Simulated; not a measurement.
# Al2O3 (R-3c): Sb_Al, q = +2, part 2 of 2

One charge state (+2) of a substitutional impurity in Al2O3 (R-3c), run in a cell of 80 host atoms with 1 Al taken out and 1 Sb put in.

Plane-wave PAW DFT, PBEsol; relaxation and single points of a defect supercell at fixed charge in a uniform background.

So far: Starting point; Relaxing the atoms, PBEsol.

## Step 3: Single point on the relaxed structure

Level of this step: plane-wave PAW DFT, PBEsol; single point of a charged defect supercell on the structure relaxed with PBEsol; PAW set soft_1.

The relaxed structure is kept and the sampling changed to a 2×2×2 shifted mesh. This run also reports how far each state near the gap is spread.

The sampling is now a 2×2×2 shifted mesh.

The input, qp2.point/input.yaml:

```yaml
crystal:
  checkpoint: "../qp2.relax.run"
  host: checkpoint
total_charge: 2
basis:
  ecutwfc: 420
  xc_grid: 2
hamiltonian:
  xc: pbesol
  pseudopotentials: { kind: paw, paw: { folder: soft_1 }, xc_functional: pbe }
kpoints:
  mp_grid: { grid: [2, 2, 2], shift: [0.5, 0.5, 0.5] }
scf:
  occupations: { method: fermi_dirac, width: 0.01 }
  max_iter: 60
output:
  forces: true
  eigenvalues: true
  charged_corrections:
    epsilon: [3.29, 3.29, 3.26]
    static_epsilon: [9.66, 9.66, 11.75]
    defect_position: [0.426023, 0.426023, 0.426023]
  eigenstates: { localisation: true }
  populations: true
  band_densities: [{ bands: [v1, v1] }, { bands: [c1, c1] }]
  write_density: true
  write_potential: true
  volumetric_format: npy
checkpoint:
  read: "../qp2.relax.run"
  write: "../qp2.point.run"
  compress: false
  write_wavefunctions: false
  write_every: 100000
```

Started as:

```
$ dft run input.yaml --threads 4 --pin off --max-ram 7536MiB --backend cpu --events-out ev --progress --plain --runs-dir out
```

Numbers of over 12 decimals in the logs are rounded to 6 here.

Log:

```text
[...]
Warning: the atoms were moved onto the symmetric positions of the space group found under crystal.symmetry.tolerance 1.0e-5 (fractional; [...]
Warning: checkpoint.read: the run can stay near the saved state's solution: 17 site(s) moved relative to the saved geometry (max |Δs| = 2.215e-6 fractional); [...]
crystal.checkpoint: the structure is that of <dir>, a `relax` run, at its step 5: its result, under pbesol at a charge of 2 e; 80 atoms read, 0 with a starting moment; crystal.structure_sha256 for this input is
[...]
Crystal: 80 atoms, lattice volume = 684.717 Å³
Basis set: ecut = 420 eV, 13355 PW (Γ), exchange–correlation on 144×144×144 points (8 copies of the dense FFT grid, shifted against one another)
Bands: 277, of which v1, the nominal top of the filled ones, is band 197 counted from 1 (196 counted from 0)
Symmetry: 3 space group operations
[...]
k-points: 2 of 8 (time reversal used)
[...]
iter 1 solved again at ethr=2.61e-7 eV; its pass at ethr=3.10e-3 eV (dr2=1.03e-3 eV) is discarded
[...]
SCF iter   6: F=-49729.100602 eV  HF=-49729.100602 eV  |F-HF|=1.60e-9  |Δ(HF+E_count)|=   5.16e-9  Δρ=7.58e-7  dr2=3.67e-9  ethr=1.19e-11  ⟨swp⟩=12.0  Hψ=3957  notcnv=0
SCF 1 converged in 6 iterations: F = -49729.100602 eV  dr2 = 3.67e-9
[...]
SCF converged after 6 iterations
Free energy (F): -49729.100602 eV
[...]
Internal energy: -49729.100602 eV  (E = F + TS)
E sigma→0 (E₀):  -49729.100602 eV
Fermi energy:    9.948015 eV
[...]
--- Forces (eV/Å), atoms counted from 1 ---
  atom   1  Al     0.00000000     0.00000000     0.01034005
  atom   2  Sb     0.00000000    -0.00000000    -0.00761852
  [... 15 atoms left out ...]
  atom  18  O     -0.00052932    -0.00203246    -0.00164365
  [... 1 atom left out ...]
  atom  20  O     -0.04362678    -0.03894643     0.00113096
  [... 4 atoms left out ...]
  atom  25  O     -0.00149550     0.00147464    -0.00164365
  atom  26  O     -0.01191520     0.05725512     0.00113095
  [... 20 atoms left out ...]
  atom  47  O      0.00202482     0.00055782    -0.00164365
  [... 1 atom left out ...]
  atom  49  O      0.05554199    -0.01830869     0.00113095
  [... 3 atoms left out ...]
  atom  53  Al    -0.01058519     0.00401763    -0.00083506
  [... 9 atoms left out ...]
  atom  63  Al     0.00181323    -0.01117586    -0.00083506
  [... 17 atoms left out ...]
  max |Σ_I F_I| component: 3.64e-7 eV/Å
[...]
F Makov-Payne    = n/a  (the rows are of the electrons' constant alone; dft place-levels tells what screens the charge)
[...]
--- Band table (eV) ---
[...]
--- Löwdin populations: 80 sites ---
  site symbol       q [e]
     0     Al      1.7305
     1     Sb     12.6909
  [... 15 atoms left out ...]
    17      O      6.7365
  [... 1 atom left out ...]
    19      O      6.7273
  [... 4 atoms left out ...]
    24      O      6.7365
    25      O      6.7273
  [... 20 atoms left out ...]
    46      O      6.7365
  [... 1 atom left out ...]
    48      O      6.7273
  [... 3 atoms left out ...]
    52     Al      1.7439
  [... 9 atoms left out ...]
    62     Al      1.7439
  [... 17 atoms left out ...]
  spilling = 0.007674 (of n_electrons = 394.000000)
--- Band densities, each state counted as filled ---
  window                                       electrons  max residual (eV)  cut levels
  bands: [v1, v1]                               2.000000             1.1e-9           0
  bands: [c1, c1]                               2.000000             6.9e-5           0
```

It took 33 s on 4 threads of Arm Neoverse V2, shared host; peak memory 2.1 GiB.

In the SCF lines HF is the Harris–Foulkes energy and dr2 the Hartree energy of the density residual, in eV; the loop may stop once dr2 is under the threshold and the program's other checks hold. Hψ counts applications of the Hamiltonian.

Under PBEsol at a 2×2×2 shifted mesh the largest force component on this structure is 0.06 eV/Å.

From eigenstates.tsv, first k-point; energies on the run's zero. The participation number counts the atoms that a state is spread over, of 80; bands count from 0.

| spin | band | energy (eV) | occupation | participation | largest share on | share |
| --- | --- | --- | --- | --- | --- | --- |
| both | 191 | 7.588 | 2.00 | 34.5 | O36 | 0.06 |
| both | 192 | 7.597 | 2.00 | 30.7 | O15 | 0.06 |
| both | 193 | 7.617 | 2.00 | 39.3 | O36 | 0.04 |
| both | 194 | 7.660 | 2.00 | 27.1 | O19 | 0.06 |
| both | 195 | 7.787 | 2.00 | 43.2 | O39 | 0.04 |
| both | 196 | 7.801 | 2.00 | 42.9 | O37 | 0.04 |
| both | 197 | 12.092 | 0.00 | 7.3 | Sb2 | 0.28 |
| both | 198 | 14.449 | 0.00 | 75.6 | Sb2 | 0.03 |
| both | 199 | 15.401 | 0.00 | 22.6 | Sb2 | 0.15 |
| both | 200 | 15.938 | 0.00 | 13.9 | Sb2 | 0.20 |
| both | 201 | 15.980 | 0.00 | 13.3 | Sb2 | 0.21 |

Under PBEsol at the first k-point of a 2×2×2 shifted mesh, the highest filled state is spread over 43 of 80 atoms, and the lowest empty one, 4.29 eV above it, is spread over 7 of 80 atoms.

Valence electrons by atom (Löwdin), nearest atoms first, with the excess over far atoms of the same element, which can also hold differences between inequivalent host sites (the log counts sites from 0):

| atom | distance from the centre (Å) | electrons | excess |
| --- | --- | --- | --- |
| Sb2 | 0.01 | 12.691 | - |
| O49 | 1.93 | 6.727 | -0.039 |
| O26 | 1.93 | 6.727 | -0.039 |
| O20 | 1.94 | 6.727 | -0.039 |
| O47 | 2.01 | 6.736 | -0.030 |
| O18 | 2.01 | 6.736 | -0.030 |
| O25 | 2.01 | 6.736 | -0.030 |
| Al1 | 2.81 | 1.731 | 0.002 |

Smooth density of the highest filled band in the ac plane at fractional y = 0.426, through the centre, with atoms of Sb and O and Al within 0.45 Å of it.

Values in units of 1e-2 Å⁻³, 13 rows by 16 columns, each cell a mean:
```
0.1 0.1 0.1 0.4 0.3 0.1 0.0 0.0 0.1 0.1 0.1 0.3 0.3 0.0 0.0 0.0
0.0 0.1 0.0 0.2 0.6 0.2 0.0 0.0 0.0 0.1 0.0 0.2 0.6 0.2 0.0 0.0
0.2 0.0 0.0 0.0 0.1 0.1 0.1 0.2 0.1 0.0 0.0 0.0 0.1 0.1 0.1 0.3
0.9 0.1 0.0 0.1 0.1 0.0 0.2 1.2 0.6 0.1 0.1 0.4 0.4 0.1 0.1 1.3
1.3 0.4 0.0 0.1 0.5 0.4 0.0 0.2 0.8 0.4 0.0 0.4 3.1 2.3 0.2 0.3
0.1 0.1 0.0 0.0 0.0 0.1 0.1 0.0 0.0 0.1 0.0 0.0 0.2 1.0 0.4 0.0
0.0 0.0 0.0 0.0 0.0 0.0 0.0 0.0 0.0 0.0 0.0 0.1 0.0 0.0 0.1 0.0
0.0 0.0 0.0 0.1 0.1 0.0 0.0 0.0 0.0 0.0 0.0 0.3 0.4 0.1 0.0 0.0
0.1 0.0 0.0 0.0 0.0 0.0 0.0 0.0 0.0 0.0 0.0 0.1 0.2 0.1 0.1 0.2
0.3 0.0 0.0 0.1 0.0 0.0 0.0 0.2 0.0 0.0 0.0 0.1 0.1 0.0 0.1 0.7
1.5 0.3 0.0 0.4 1.3 0.3 0.0 0.2 0.3 0.1 0.0 0.4 1.7 0.3 0.0 0.6
0.4 0.4 0.0 0.1 1.1 1.4 0.2 0.0 0.1 0.1 0.0 0.1 1.4 1.2 0.1 0.1
0.0 0.0 0.1 0.0 0.0 0.1 0.1 0.0 0.0 0.0 0.0 0.0 0.0 0.1 0.0 0.0
```
Columns run along a (10.3 Å), rows up along c (10.3 Å). Atoms in or near the plane, at fractional coordinates: Sb at (0.43, 0.43), O at (0.03, 0.22), O at (0.28, 0.12), Al at (0.43, 0.93), O at (0.03, 0.72), O at (0.27, 0.64), Al at (0.92, 0.43), O at (0.53, 0.22), O at (0.77, 0.13), Al at (0.93, 0.93), O at (0.53, 0.72), O at (0.78, 0.63).

Smooth density of the lowest empty band in the ac plane at fractional y = 0.426, through the centre, with atoms of Sb and O and Al within 0.45 Å of it.

Ten even steps from '0' (-0.24 Å⁻³) to '9' (0.23 Å⁻³), each cell a mean:
```
55555555555555555555555555555
55555555555555555555555555555
55555555555555555555555555555
55555555555555555555555555555
55555555555555555555555555555
55555555555555555555555555555
55555555555555555555555555555
55555555555555555555555555555
55555555896555555555555555555
55555555686555555555555555555
55555555555555555555555555555
55555555567788655555555555555
55555555567448865555555555555
55555555557402875555555555555
55555555555644786555555555555
55555555555567886555555555555
55555555555555666555555555555
55555555555555655555555555555
55555555555555775555555555555
55555555555555555555555555555
55555555555555555555555555555
55555555555555555555555555555
55555555555555555555555555555
55555555555555555555555555555
```
Columns run along a (10.3 Å), rows up along c (10.3 Å). Atoms in or near the plane, at fractional coordinates: Sb at (0.43, 0.43), O at (0.03, 0.22), O at (0.28, 0.12), Al at (0.43, 0.93), O at (0.03, 0.72), O at (0.27, 0.64), Al at (0.92, 0.43), O at (0.53, 0.22), O at (0.77, 0.13), Al at (0.93, 0.93), O at (0.53, 0.72), O at (0.78, 0.63).

Valence density in the ac plane at fractional y = 0.426, through the centre, with atoms of Sb and O and Al within 0.45 Å of it. It is the smooth field of the valence electrons, not physical close to the nuclei.

Values in units of 1e0 e/Å³, 13 rows by 16 columns, each cell a mean:
```
0.2 0.1 0.2 0.4 0.5 0.2 0.1 0.1 0.2 0.1 0.1 0.4 0.4 0.2 0.1 0.1
0.2 0.2 0.1 0.3 0.7 0.4 0.2 0.1 0.2 0.2 0.1 0.3 0.7 0.4 0.2 0.1
0.4 0.1 0.1 0.2 0.2 0.2 0.3 0.7 0.4 0.1 0.1 0.2 0.2 0.2 0.3 0.7
2.8 0.6 0.2 0.7 1.4 0.4 0.3 1.7 2.7 0.6 0.2 0.6 1.1 0.4 0.3 1.7
1.5 1.0 0.2 0.6 3.4 2.1 0.3 0.4 1.5 0.9 0.2 0.6 3.2 2.2 0.3 0.3
0.1 0.2 0.1 0.1 0.6 1.1 0.5 0.1 0.1 0.2 0.1 0.1 0.6 1.2 0.5 0.1
0.1 0.1 0.1 0.3 0.3 1.5 4.8 1.6 0.2 0.1 0.1 0.3 0.2 0.2 0.2 0.1
0.2 0.2 0.2 0.5 0.7 0.9 7.9 9.1 1.0 0.2 0.1 0.5 0.7 0.3 0.1 0.1
0.2 0.1 0.1 0.2 0.4 0.3 0.6 2.1 0.8 0.2 0.1 0.2 0.4 0.3 0.3 0.3
1.3 0.2 0.1 0.3 0.4 0.2 0.4 1.5 1.3 0.2 0.1 0.3 0.4 0.2 0.4 1.4
3.0 1.1 0.2 0.7 2.5 1.1 0.2 1.3 3.5 1.1 0.2 0.8 2.6 1.1 0.2 1.1
0.4 0.5 0.2 0.3 1.8 2.2 0.4 0.1 0.5 0.6 0.2 0.3 1.8 2.1 0.4 0.1
0.1 0.1 0.1 0.2 0.2 0.5 0.3 0.1 0.1 0.1 0.1 0.1 0.2 0.4 0.3 0.1
```
Columns run along a (10.3 Å), rows up along c (10.3 Å). Atoms in or near the plane, at fractional coordinates: Sb at (0.43, 0.43), O at (0.03, 0.22), O at (0.28, 0.12), Al at (0.43, 0.93), O at (0.03, 0.72), O at (0.27, 0.64), Al at (0.92, 0.43), O at (0.53, 0.22), O at (0.77, 0.13), Al at (0.93, 0.93), O at (0.53, 0.72), O at (0.78, 0.63).

From the caveats of place-levels on the PBEsol run of this state at a 2×2×2 shifted mesh, each cut to its opening words:

- charge +2: it parts from the run at its places by a charge that spreads by about 1.4 Å along one vector (1.4 Å or more is wide), by its potential at epsilon [3.29, 3.29, [...]

## Step 4: Results

```
charge                                                                 : +2
total moment                                                           : none, the run has no spin polarisation
energy gained in the first finished relaxation of this state as set up : 3.74 eV, from the randomly displaced start
largest displacement from the ideal sites                              : 0.16 Å
neighbours of Sb2                                                      : O 1.93, O 1.93, O 1.93, O 2.01, O 2.01, O 2.01 Å
move of Sb2 off its site                                               : 0.00 Å
highest filled state at the first k-point                              : spread over 43 of 80 atoms
lowest empty state at the first k-point                                : 4.29 eV above it, spread over 7 of 80 atoms
```

**Reading.** At charge +2 the cell relaxes by 3.74 eV from its start (a figure that depends in part on that start) in its first finished relaxation; after the last one (PBEsol) atoms stand up to 0.16 Å from the ideal sites; at the first k-point the highest filled state is spread over 43 of 80 atoms and the lowest empty one lies 4.29 eV above it. place-levels (PBEsol) holds charge +2 at 0 μB, and puts (+2/+1) at 2.90 eV (no change of the lowest state) above the valence top, with a gap of 6.04 eV. The energy fell by 3.742 eV from the randomly displaced start; against the sites as typed, Al1 ends farthest off, by 0.16 Å, once the mean shift is taken out. Against a neutral run at the same places, place-levels reads the difference in charge as wide (1.38 Å where it is widest against the cell, wide from 1.36 Å); the carrier so read can be that of either run. What this leaves open: PBEsol makes the gap too small and tends to spread out bound carriers; spin–orbit coupling, which can matter with heavy atoms, is left out.

[Logs are printed without paths, hosts, clocks, repeated set-up lines and the standing remarks that a program may print on its own settings, such as how far it seeks lower states.]

[Hosts, paths, dates, database ids (printed as entryN), source tags and the programs' standing remarks are cut or masked in the printed files.]

[A defect's name tells the site on which it was built; relaxed atoms can leave that site.]

[For some hosts the program warned that the k-mesh of the response run may be too coarse for force constants and the static dielectric constant; such warnings are not shown here.]
